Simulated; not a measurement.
**The vacancy V_O (site 1) in Li2Si2O5 (Ccc2) at charge +1**

One charge state (+1) of a vacancy in Li2Si2O5 (Ccc2), run in a cell of 72 host atoms with 1 O taken out.

Method: plane-wave PAW DFT, PBEsol; relaxation and single points of a defect supercell at fixed charge in a uniform background.

## 1. The structure

The cell holds 71 atoms: 16 Li, 16 Si and 39 O. Its edges and angles: a = 9.579 Å, b = 11.652 Å, c = 7.893 Å, α = 111.7°, β = 90.0°, γ = 90.0°. It derives from Li2Si2O5 (space group Ccc2). Nearest the centre at fractional (0.483, 0.500, 0.500): Si6 at 1.62 Å, Si23 at 1.62 Å, O49 at 2.65 Å, O70 at 2.65 Å, O45 at 2.67 Å, O71 at 2.67 Å, O32 at 2.67 Å, O16 at 2.67 Å. The cell carries charge +1.

Structure file:

```xyz
71
Lattice="0.0000 0.0000 9.5794 -11.6521 0.0000 0.0000 2.9130 -7.3355 0.0000" Properties=species:S:1:pos:R:3 pbc="T T T"
Li    2.0270   -6.4921    1.9335
Li   -0.8861   -0.8434    4.3284
Li   -2.0270   -6.4921    4.3284
Li   -4.9400   -0.8434    1.9335
Si    0.9084   -5.1679    4.3415
Si   -3.8214   -2.1676    4.3415
Si   -0.9084   -5.1679    1.9466
Si   -2.0047   -2.1676    1.9466
O    -1.9328   -6.2937    2.4002
O    -4.8458   -1.0418    0.0053
O    -1.4565   -3.6677    2.2298
O    -0.9803   -1.0418    2.4002
O     1.4565   -3.6677    4.6247
O    -2.3603   -2.0123    0.3338
O     0.5527   -5.3232    2.7286
O    -3.4657   -2.0123    2.7286
O    -0.5527   -5.3232    0.3338
O     1.9328   -6.2937    0.0053
Li   -3.7991   -6.4921    1.9335
Li   -6.7121   -0.8434    4.3284
Li   -7.8530   -6.4921    4.3284
Li  -10.7660   -0.8434    1.9335
Si   -4.9177   -5.1679    4.3415
Si   -9.6474   -2.1676    4.3415
Si   -6.7344   -5.1679    1.9466
Si   -7.8307   -2.1676    1.9466
O    -7.7588   -6.2937    2.4002
O   -10.6719   -1.0418    0.0053
O    -7.2826   -3.6677    2.2298
O    -6.8063   -1.0418    2.4002
O    -8.1864   -2.0123    0.3338
O    -5.2733   -5.3232    2.7286
O    -9.2918   -2.0123    2.7286
O    -6.3788   -5.3232    0.3338
O    -3.8933   -6.2937    0.0053
Li    2.0270   -6.4921    6.7232
Li   -0.8861   -0.8434    9.1181
Li   -2.0270   -6.4921    9.1181
Li   -4.9400   -0.8434    6.7232
Si    0.9084   -5.1679    9.1312
Si   -3.8214   -2.1676    9.1312
Si   -0.9084   -5.1679    6.7363
Si   -2.0047   -2.1676    6.7363
O    -1.9328   -6.2937    7.1899
O    -4.8458   -1.0418    4.7950
O    -1.4565   -3.6677    7.0195
O    -0.9803   -1.0418    7.1899
O     1.4565   -3.6677    9.4144
O    -2.3603   -2.0123    5.1235
O     0.5527   -5.3232    7.5183
O    -3.4657   -2.0123    7.5183
O    -0.5527   -5.3232    5.1235
O     1.9328   -6.2937    4.7950
Li   -3.7991   -6.4921    6.7232
Li   -6.7121   -0.8434    9.1181
Li   -7.8530   -6.4921    9.1181
Li  -10.7660   -0.8434    6.7232
Si   -4.9177   -5.1679    9.1312
Si   -9.6474   -2.1676    9.1312
Si   -6.7344   -5.1679    6.7363
Si   -7.8307   -2.1676    6.7363
O    -7.7588   -6.2937    7.1899
O   -10.6719   -1.0418    4.7950
O    -7.2826   -3.6677    7.0195
O    -6.8063   -1.0418    7.1899
O    -4.3695   -3.6677    9.4144
O    -8.1864   -2.0123    5.1235
O    -5.2733   -5.3232    7.5183
O    -9.2918   -2.0123    7.5183
O    -6.3788   -5.3232    5.1235
O    -3.8933   -6.2937    4.7950
```

Known beforehand: the electronic dielectric constant, (2.52, 2.54, 2.57), and the static one, (5.05, 4.97, 5.61), computed on the host (DFPT, PBEsol).

The cell's shortest repeat is 7.9 Å.

The total moment is held at 1 μB.

## 2. Geometry, PBEsol

Each atom starts 0.03 Å or so off its site in a random direction: a symmetric start keeps its symmetry, and would miss off-centre moves and Jahn–Teller distortions. Forces are taken at one point at (¼, ¼, ¼). The cell holds 1 electron fewer than the neutral one, with a uniform background that keeps it neutral on the whole. The electron count is odd, so at least one spin is unpaired; this run locks the moment at 1 μB.

qp1_M1.relax/input.yaml

```yaml
crystal:
  lattice:
    - [0.0, 0.0, 4.78970753]
    - [-5.82605845, 0.0, 0.0]
    - [2.91302923, -7.33548515, 0.0]
  atoms:
    - { symbol: Li, position: [0.4036826, 0.0946009, 0.88502499] }
    - { symbol: Li, position: [0.9036826, 0.20957591, 0.11497501] }
    - { symbol: Li, position: [0.9036826, 0.79042409, 0.88502499] }
    - { symbol: Li, position: [0.4036826, 0.9053991, 0.11497501] }
    - { symbol: Si, position: [0.90641504, 0.19633901, 0.70450233] }
    - { symbol: Si, position: [0.90641504, 0.80366099, 0.29549767] }
    - { symbol: Si, position: [0.40641504, 0.50816333, 0.70450233] }
    - { symbol: Si, position: [0.40641504, 0.49183667, 0.29549767] }
    - { symbol: O, position: [0.50111215, 0.76073734, 0.85798032] }
    - { symbol: O, position: [0.00111215, 0.90275702, 0.14201968] }
    - { symbol: O, position: [0.46554777, 0.5, 0.5] }
    - { symbol: O, position: [0.50111215, 0.23926266, 0.14201968] }
    - { symbol: O, position: [0.96554777, 0.0, 0.5] }
    - { symbol: O, position: [0.06968366, 0.54229036, 0.27432141] }
    - { symbol: O, position: [0.56968366, 0.26796895, 0.72567859] }
    - { symbol: O, position: [0.56968366, 0.73203105, 0.27432141] }
    - { symbol: O, position: [0.06968366, 0.45770964, 0.72567859] }
    - { symbol: O, position: [0.00111215, 0.09724298, 0.85798032] }
  supercell: [2, 2, 1]
  defects: [{ vacancy: 30 }]
total_charge: 1
basis:
  ecutwfc: 420
  xc_grid: 2
hamiltonian:
  xc: pbesol
kpoints:
  mp_grid: { grid: [1, 1, 1], shift: [0.25, 0.25, 0.25] }
magnetization:
  spin_polarized: true
  initial_magnetization: 1
  spin_locking: { lock_magnetization: hard }
scf:
  occupations: { method: fixed }
  max_iter: 100
output:
  forces: true
  charged_corrections: { epsilon: [2.52, 2.54, 2.57], static_epsilon: [5.05, 4.97, 5.61] }
relax:
  f_tol: 0.02
  max_steps: 80
  random_displacement: { amplitude: 0.03, seed: 907 }
checkpoint:
  write: "../qp1_M1.relax.run"
  compress: false
  write_wavefunctions: true
  write_every: 100000
```

Command:

```sh
dft run input.yaml --threads 4 --pin off --max-ram 6594MiB --backend cpu --events-out ev --progress --plain --runs-dir out
```

Numbers of over 12 decimals in the logs are rounded to 6 here.

What it wrote:

```text
[... repeated set-up lines and file paths are left out, and long positions are rounded to six places ...]
Engine: dft, aarch64-unknown-linux-gnu
Pseudopotentials: kind: paw
Pseudopotential: Li, paw, valence charge 3, recommended cutoff 420 eV (normal), Li.paw
Pseudopotential: Si, paw, valence charge 4, recommended cutoff 420 eV (normal), Si.paw
Pseudopotential: O, paw, valence charge 6, recommended cutoff 420 eV (normal), O.paw
Functional definition: PBEsol
  exchange = pbesol_x
  correlation = pbesol_c
Crystal: 71 atoms, lattice volume = 818.790 Å³
Basis set: ecut = 420 eV, 15989 PW (Γ), exchange–correlation on 144×160×108 points (8 copies of the dense FFT grid, shifted against one another)
Bands: 244, of which v1, the nominal top of the filled ones, is band 173 counted from 1 (172 counted from 0)
Symmetry: 1 space group operations
k-points: 1
Non-local potential: Li, projectors of the file, l = 0: 3, l = 1: 2, l = 2: 1
Non-local potential: Si, projectors of the file, l = 0: 2, l = 1: 2, l = 2: 2
Non-local potential: O, projectors of the file, l = 0: 2, l = 1: 2, l = 2: 1
PAW form: soft (Blöchl's): semilocal exchange-correlation on the pseudo side does not see the compensation charge
PAW frozen core: Si, regenerated for the run's functional, and the local potential with it (the file was generated under x = pbe(κ = 0.804, μ = 0.219515), c = pbe(β = 0.066725))
PAW frozen core: O, regenerated for the run's functional, and the local potential with it (the file was generated under x = pbe(κ = 0.804, μ = 0.219515), c = pbe(β = 0.066725))
PAW one-centre angular grid: Li, 110 points (default); XC on 64 Gauss nodes
PAW one-centre angular grid: Si, 110 points (default); XC on 64 Gauss nodes
PAW one-centre angular grid: O, 110 points (default); XC on 64 Gauss nodes
Initial density: superposition of atomic densities (chi_scale 0.1, normalization cell, long waves kept (reshape's long-wave potential 0.45 eV rms))
Starting moments: Σ|m| = 1 μB on 71 of 71 sites
Initial wavefunctions: pseudopotential atomic-orbital guess
Functional: x = pbesol(κ = 0.804, μ = 0.123457), c = pbesol(β = 0.046)
SCF iter   1: F=—  HF=-35196.464563 eV  |F-HF|=—  |Δ(HF+E_count)|=         —  Δρ=5.64e-2 (↑5.48e-2 ↓5.64e-2)  dr2=1.33e2  dr2_m=1.17e-1  M=1.000 μB ∫|m|=1.034 μB  β_m=0.30  ethr=3.10e-3  ⟨swp⟩=5.0  Hψ=1566  notcnv=0  defer=136
preconditioner: auto → Resta (q_TF=auto, 2.362 Å⁻¹)  ε∞=2.8  [insulator: Δε(μ)=2.669 eV  Ē_g=17.194 eV  n_scr=182 (ndim 8)  ℏωp=23.0 eV  f_vac=0.005  ε∞_Penn≈2.8]
spin=Collinear: Resta preconditioning applied to the charge; magnetization (m = ρ↑ − ρ↓) channel mixes plain (no charge-response kernel on spin).
SCF iter   2: F=—  HF=-35166.212859 eV  |F-HF|=—  |Δ(HF+E_count)|=    3.03e1  Δρ=2.69e-2 (↑2.57e-2 ↓2.69e-2)  dr2=3.82e1  dr2_m=6.24e-2  M=1.000 μB ∫|m|=1.051 μB  β_m=0.43  ethr=3.10e-3  ⟨swp⟩=3.0  Hψ=978  notcnv=0  defer=138
SCF iter   3: F=—  HF=-35155.752443 eV  |F-HF|=—  |Δ(HF+E_count)|=    1.05e1  Δρ=1.23e-2 (↑1.20e-2 ↓1.23e-2)  dr2=4.77e0  dr2_m=1.14e-2  M=1.000 μB ∫|m|=1.030 μB  β_m=0.63  ethr=3.10e-3  ⟨swp⟩=3.0  Hψ=758  notcnv=0  defer=138
SCF iter   4: F=—  HF=-35154.542332 eV  |F-HF|=—  |Δ(HF+E_count)|=    1.21e0  Δρ=2.61e-3 (↑2.61e-3 ↓2.50e-3)  dr2=3.10e-1  dr2_m=2.11e-4  M=1.000 μB ∫|m|=1.041 μB  β_m=0.72  ethr=1.38e-3  ⟨swp⟩=3.5  Hψ=788  notcnv=0  defer=138
SCF iter   5: F=—  HF=-35154.572972 eV  |F-HF|=—  |Δ(HF+E_count)|=   3.06e-2  Δρ=2.20e-3 (↑1.96e-3 ↓2.20e-3)  dr2=1.26e-1  dr2_m=4.39e-4  M=1.000 μB ∫|m|=1.046 μB  β_m=0.63  ethr=8.98e-5  ⟨swp⟩=3.0  Hψ=632  notcnv=0  defer=139
SCF iter   6: F=—  HF=-35154.567150 eV  |F-HF|=—  |Δ(HF+E_count)|=   5.82e-3  Δρ=5.13e-4 (↑4.98e-4 ↓5.13e-4)  dr2=7.49e-3  dr2_m=3.13e-5  M=1.000 μB ∫|m|=1.047 μB  β_m=0.77  ethr=3.66e-5  ⟨swp⟩=3.0  Hψ=636  notcnv=0  defer=139
SCF iter   7: F=—  HF=-35154.575973 eV  |F-HF|=—  |Δ(HF+E_count)|=   8.82e-3  Δρ=3.58e-4 (↑3.16e-4 ↓3.58e-4)  dr2=3.10e-3  dr2_m=9.31e-6  M=1.000 μB ∫|m|=1.048 μB  β_m=0.65  ethr=2.17e-6  ⟨swp⟩=2.5  Hψ=769  notcnv=0  defer=139
SCF iter   8: F=—  HF=-35154.576118 eV  |F-HF|=—  |Δ(HF+E_count)|=   1.45e-4  Δρ=9.58e-5 (↑9.06e-5 ↓9.58e-5)  dr2=3.24e-4  dr2_m=9.77e-7  M=1.000 μB ∫|m|=1.048 μB  β_m=0.76  ethr=8.99e-7  ⟨swp⟩=2.0  Hψ=633  notcnv=0  defer=139
SCF iter   9: F=—  HF=-35154.576392 eV  |F-HF|=—  |Δ(HF+E_count)|=   2.74e-4  Δρ=2.24e-5 (↑2.19e-5 ↓2.24e-5)  dr2=1.60e-5  dr2_m=3.16e-8  M=1.000 μB ∫|m|=1.048 μB  β_m=0.77  ethr=9.40e-8  ⟨swp⟩=2.0  Hψ=699  notcnv=0  defer=139
SCF iter  10: F=-35154.576406 eV  HF=-35154.576408 eV  |F-HF|=1.71e-6  |Δ(HF+E_count)|=   1.59e-5  Δρ=1.49e-5 (↑1.39e-5 ↓1.49e-5)  dr2=5.40e-6  dr2_m=9.97e-9  M=1.000 μB ∫|m|=1.048 μB  ethr=2.90e-9  ⟨swp⟩=4.0  Hψ=1249  notcnv=0
SCF 1 converged in 10 iterations: F = -35154.576406 eV  dr2 = 5.40e-6
  greatest PAW one-centre occupation: 1.000 electrons in one spin orbital (limit 2), on the Li atom at site 36 (counted from 0), in its partial waves of l = 0
relax step   1: F+E_penalty+E_count = -35154.57640649 eV  Δ(F+E_penalty+E_count) = +0.000e0 eV  max|allowed force component| = 2.165e0 eV/Å  Δτ_max = 0.0000 Å  (10 SCF iters, dr2 threshold 1.00e-5 eV, accepted)
[... the SCF cycles and remarks between the steps are left out from here to the last step ...]
relax step   2: F+E_penalty+E_count = -35155.22360240 eV  Δ(F+E_penalty+E_count) = -6.472e-1 eV  max|allowed force component| = 1.386e0 eV/Å  Δτ_max = 0.0637 Å  (6 SCF iters, dr2 threshold 1.00e-4 eV, accepted)
relax step   3: F+E_penalty+E_count = -35155.71135237 eV  Δ(F+E_penalty+E_count) = -4.877e-1 eV  max|allowed force component| = 3.122e-1 eV/Å  Δτ_max = 0.1243 Å  (7 SCF iters, dr2 threshold 1.00e-4 eV, accepted)
relax step   4: F+E_penalty+E_count = -35155.74127191 eV  Δ(F+E_penalty+E_count) = -2.992e-2 eV  max|allowed force component| = 1.365e-1 eV/Å  Δτ_max = 0.0313 Å  (6 SCF iters, dr2 threshold 6.09e-6 eV, accepted)
relax step   5: F+E_penalty+E_count = -35155.75310438 eV  Δ(F+E_penalty+E_count) = -1.183e-2 eV  max|allowed force component| = 9.078e-2 eV/Å  Δτ_max = 0.0324 Å  (7 SCF iters, dr2 threshold 1.17e-6 eV, accepted)
relax step   6: F+E_penalty+E_count = -35155.75623166 eV  Δ(F+E_penalty+E_count) = -3.127e-3 eV  max|allowed force component| = 7.219e-2 eV/Å  Δτ_max = 0.0156 Å  (6 SCF iters, dr2 threshold 1.58e-6 eV, accepted)
relax step   7: F+E_penalty+E_count = -35155.76172045 eV  Δ(F+E_penalty+E_count) = -5.489e-3 eV  max|allowed force component| = 1.667e-2 eV/Å  Δτ_max = 0.0443 Å  (7 SCF iters, dr2 threshold 2.30e-6 eV, accepted)
iter 1 solved again at ethr=8.86e-11 eV; its pass at ethr=3.10e-3 eV (dr2=3.06e-7 eV) is discarded
SCF iter   1: F=—  HF=-35155.761720 eV  |F-HF|=—  |Δ(HF+E_count)|=         —  Δρ=3.64e-6 (↑3.64e-6 ↓3.54e-6)  dr2=3.06e-7  dr2_m=8.79e-10  M=1.000 μB ∫|m|=1.045 μB  β_m=0.30  ethr=8.86e-11  ⟨swp⟩=1.0  Hψ=1116  notcnv=0  defer=131
SCF iter   2: F=—  HF=-35155.761720 eV  |F-HF|=—  |Δ(HF+E_count)|=   9.51e-8  Δρ=2.36e-6 (↑2.36e-6 ↓2.31e-6)  dr2=1.43e-7  dr2_m=6.96e-10  M=1.000 μB ∫|m|=1.045 μB  β_m=0.53  ethr=8.86e-11  ⟨swp⟩=2.0  Hψ=596  notcnv=0  defer=131
SCF iter   3: F=-35155.761721 eV  HF=-35155.761721 eV  |F-HF|=4.00e-8  |Δ(HF+E_count)|=   1.68e-7  Δρ=1.05e-6 (↑1.05e-6 ↓1.01e-6)  dr2=3.86e-8  dr2_m=9.44e-11  M=1.000 μB ∫|m|=1.045 μB  ethr=2.90e-11  ⟨swp⟩=3.0  Hψ=1030  notcnv=0
SCF 8 converged in 3 iterations: F = -35155.761721 eV  dr2 = 3.86e-8
relax step   8: F+E_penalty+E_count = -35155.76172055 eV  Δ(F+E_penalty+E_count) = -9.059e-8 eV  max|allowed force component| = 1.667e-2 eV/Å  Δτ_max = 0.0000 Å  (3 SCF iters, accepted)
NSCF: frozen V_eff on 1 k-points
the band table was solved once a step of the walk had ended and its energy, with any forces and stress, was formed, with the checks that follow a solve (2638 applications of the Hamiltonian). They found nothing against the state; [...]
SCF converged after 3 iterations
Magnetization: 1.0000 μB (173.0000 up, 172.0000 down)
Absolute magnetization: 1.0484 μB (∫|ρ↑−ρ↓|, with the PAW one-centre terms)
Spin contamination: 0.0017 ħ² per cell (⟨S²⟩ above its minimum at these occupations)
Per-site moments (μB) at R_I (Å): [(8.648156066145807e-5, 0.802801), (0.000212024, 0.787994), (0.000796413, 0.790815), [... 68 left out ...]
Free energy (F): -35155.761721 eV
Harris-Foulkes:  -35155.761721 eV  (|F-HF|=4.00e-8)
Internal energy: -35155.761721 eV  (E = F + TS)
E sigma→0 (E₀):  -35155.761721 eV
Fermi energy:    2.994232 (↑ 2.994232, ↓ 2.526407) eV
--- Per-component energies (eV) ---
  E_band       = -2491.200787
  E_kinetic    = 7988.161924
  E_local      = -20567.295528  (includes V_loc(G=0)·N_el)
  E_nonlocal   = 1746.020216
  E_hartree    = 7324.361951
  E_xc         = -3913.587577
  E_vxc        = -4651.948672  (∫ρ·V_xc dr)
  E_paw        = -14268.906079  (= ΣΔE_a)
  E_vpaw       = -1654.961150  (= ΣTr[D̂ρ^β])
  E_aug_tail   = 0.099286  (compensation charges beyond the density's cutoff)
  E_ewald      = -13466.497112
  E_core_change = 1.881199  (= ΣΔE_core)
  E_smearing   = -0.000000  (= −TS)
  E_closure    = 0.000000  (closes the sum)
  E_deformation_potential = 12.838327  (in the stress; not in F)
  Σ components = -35155.761721   (vs F -35155.761721, Δ=0.00e0)
--- Forces (eV/Å), atoms counted from 1 ---
  atom   1  Li     0.00234044    -0.01327412     0.00898459
  atom   2  Li     0.00846112     0.01426598    -0.00024123
  [... 3 atoms left out ...]
  atom   6  Si    -0.00613850    -0.00286766    -0.00702788
  [... 9 atoms left out ...]
  atom  16  O      0.00387043     0.00300755    -0.00137094
  [... 6 atoms left out ...]
  atom  23  Si     0.00686918     0.00655244    -0.00845961
  [... 8 atoms left out ...]
  atom  32  O     -0.00390628    -0.00481194     0.00208398
  [... 12 atoms left out ...]
  atom  45  O      0.00117995     0.00240986    -0.00306861
  [... 3 atoms left out ...]
  atom  49  O      0.00045033     0.00033943    -0.00121965
  [... 1 atom left out ...]
  atom  51  O      0.00111585     0.00248266     0.00414975
  [... 16 atoms left out ...]
  atom  68  O     -0.00407291    -0.00181638     0.00359094
  [... 1 atom left out ...]
  atom  70  O     -0.00076266     0.00049861     0.00241126
  atom  71  O      0.00279067    -0.00104723     0.00584461
  max |Σ_I F_I| component: 1.20e-4 eV/Å
--- Charged-cell corrections in eV (Makov–Payne, q = +1.000 e, ε = [5.050, 4.970, 5.610]) ---
  F (periodic)     = -35155.761721  (uncorrected; the corrections below are reported, never added to it)
  E_corr1          = +0.409330  (monopole, q²α_M/2ε̄L, of the cell on which ε is isotropic)
  F Makov-Payne    = -35155.352391  (F + E_corr1; no measured alignment; for a localised charge, not one spread in a band: unchecked)
  no potential alignment in this run, which stands beside a crystal: run the host's input off dft write-host-input, and read the two finished runs by dft place-levels (neither reads a slab, a wire or a sheet, whose cell leaves a vacuum)
--- Band table (eV) ---
  k-point 0 ↑: bands = ["-39.1658", "-39.1426", "-38.7645", "-38.7499", [... 236 left out ...] "14.4393", "14.5309", "14.5649", "14.6445"]
  k-point 0 ↓: bands = ["-39.1642", "-39.1410", "-38.7644", "-38.7500", [... 236 left out ...] "14.4680", "14.5507", "14.6101", "14.6634"]
--- Relaxed structure (8 steps of the walk, 8 accepted, 0 SCFs on fresh bases) ---
  F+E_penalty+E_count = -35155.76172055 eV   max|allowed force component| = 1.667e-2 eV/Å
  atoms:
    - { symbol: Li, position: [0.202071, 0.046235, 0.884623] }
    - { symbol: Li, position: [0.454286, 0.103927, 0.116487] }
    [... 3 atoms left out ...]
    - { symbol: Si, position: [0.449608, 0.405605, 0.307220] }
    [... 9 atoms left out ...]
    - { symbol: O, position: [0.283430, 0.372507, 0.289583] }
    [... 6 atoms left out ...]
    - { symbol: Si, position: [0.449473, 0.594530, 0.692211] }
    [... 8 atoms left out ...]
    - { symbol: O, position: [0.283259, 0.627445, 0.709408] }
    [... 12 atoms left out ...]
    - { symbol: O, position: [0.503946, 0.468101, 0.173157] }
    [... 3 atoms left out ...]
    - { symbol: O, position: [0.535626, 0.284035, 0.304719] }
    [... 1 atom left out ...]
    - { symbol: O, position: [0.785832, 0.370310, 0.283891] }
    [... 16 atoms left out ...]
    - { symbol: O, position: [0.785780, 0.629788, 0.715190] }
    [... 1 atom left out ...]
    - { symbol: O, position: [0.535492, 0.716057, 0.694598] }
    - { symbol: O, position: [0.503637, 0.532259, 0.826622] }
```

Elapsed: 2 min, on 4 threads of Arm Neoverse V2, shared host; peak memory 2.3 GiB.

Step by step:

```csv
step,energy less that of the first step (eV),largest force component (eV/Å)
1,0.0000,2.1649
2,-0.6472,1.3857
3,-1.1349,0.3122
4,-1.1649,0.1365
5,-1.1767,0.0908
6,-1.1798,0.0722
7,-1.1853,0.0167
8,-1.1853,0.0167
```

The atoms that moved most (Å, from the sites as typed, ahead of the random displacement, the mean shift of all atoms taken out):

```csv
atom,dx,dy,dz,length
O45,-0.102,-0.231,0.034,0.255
O71,0.101,0.227,0.031,0.251
O49,-0.060,-0.226,0.009,0.234
O70,0.060,0.225,0.007,0.233
O32,0.031,0.116,-0.014,0.121
O16,-0.029,-0.115,-0.012,0.119
Si6,-0.008,-0.089,-0.033,0.095
Si23,0.008,0.087,-0.035,0.094
```

The largest force component ends at 0.0167 eV/Å, within the tolerance of 0.02 eV/Å. The energy fell by 1.19 eV, counted from the randomly displaced start.

The atoms nearest to the centre after the run:

```csv
atom,distance (Å)
Si23,1.544
Si6,1.546
O70,2.469
O49,2.470
O71,2.472
O45,2.475
O32,2.603
O16,2.606
```

[end of part 1 of 2]

[Logs are printed without paths, hosts, clocks, repeated set-up lines and the standing remarks that a program may print on its own settings, such as how far it seeks lower states.]

[Hosts, paths, dates, database ids (printed as entryN), source tags and the programs' standing remarks are cut or masked in the printed files.]

[A defect's name tells the site on which it was built; relaxed atoms can leave that site.]

[For some hosts the program warned that the k-mesh of the response run may be too coarse for force constants and the static dielectric constant; such warnings are not shown here.]
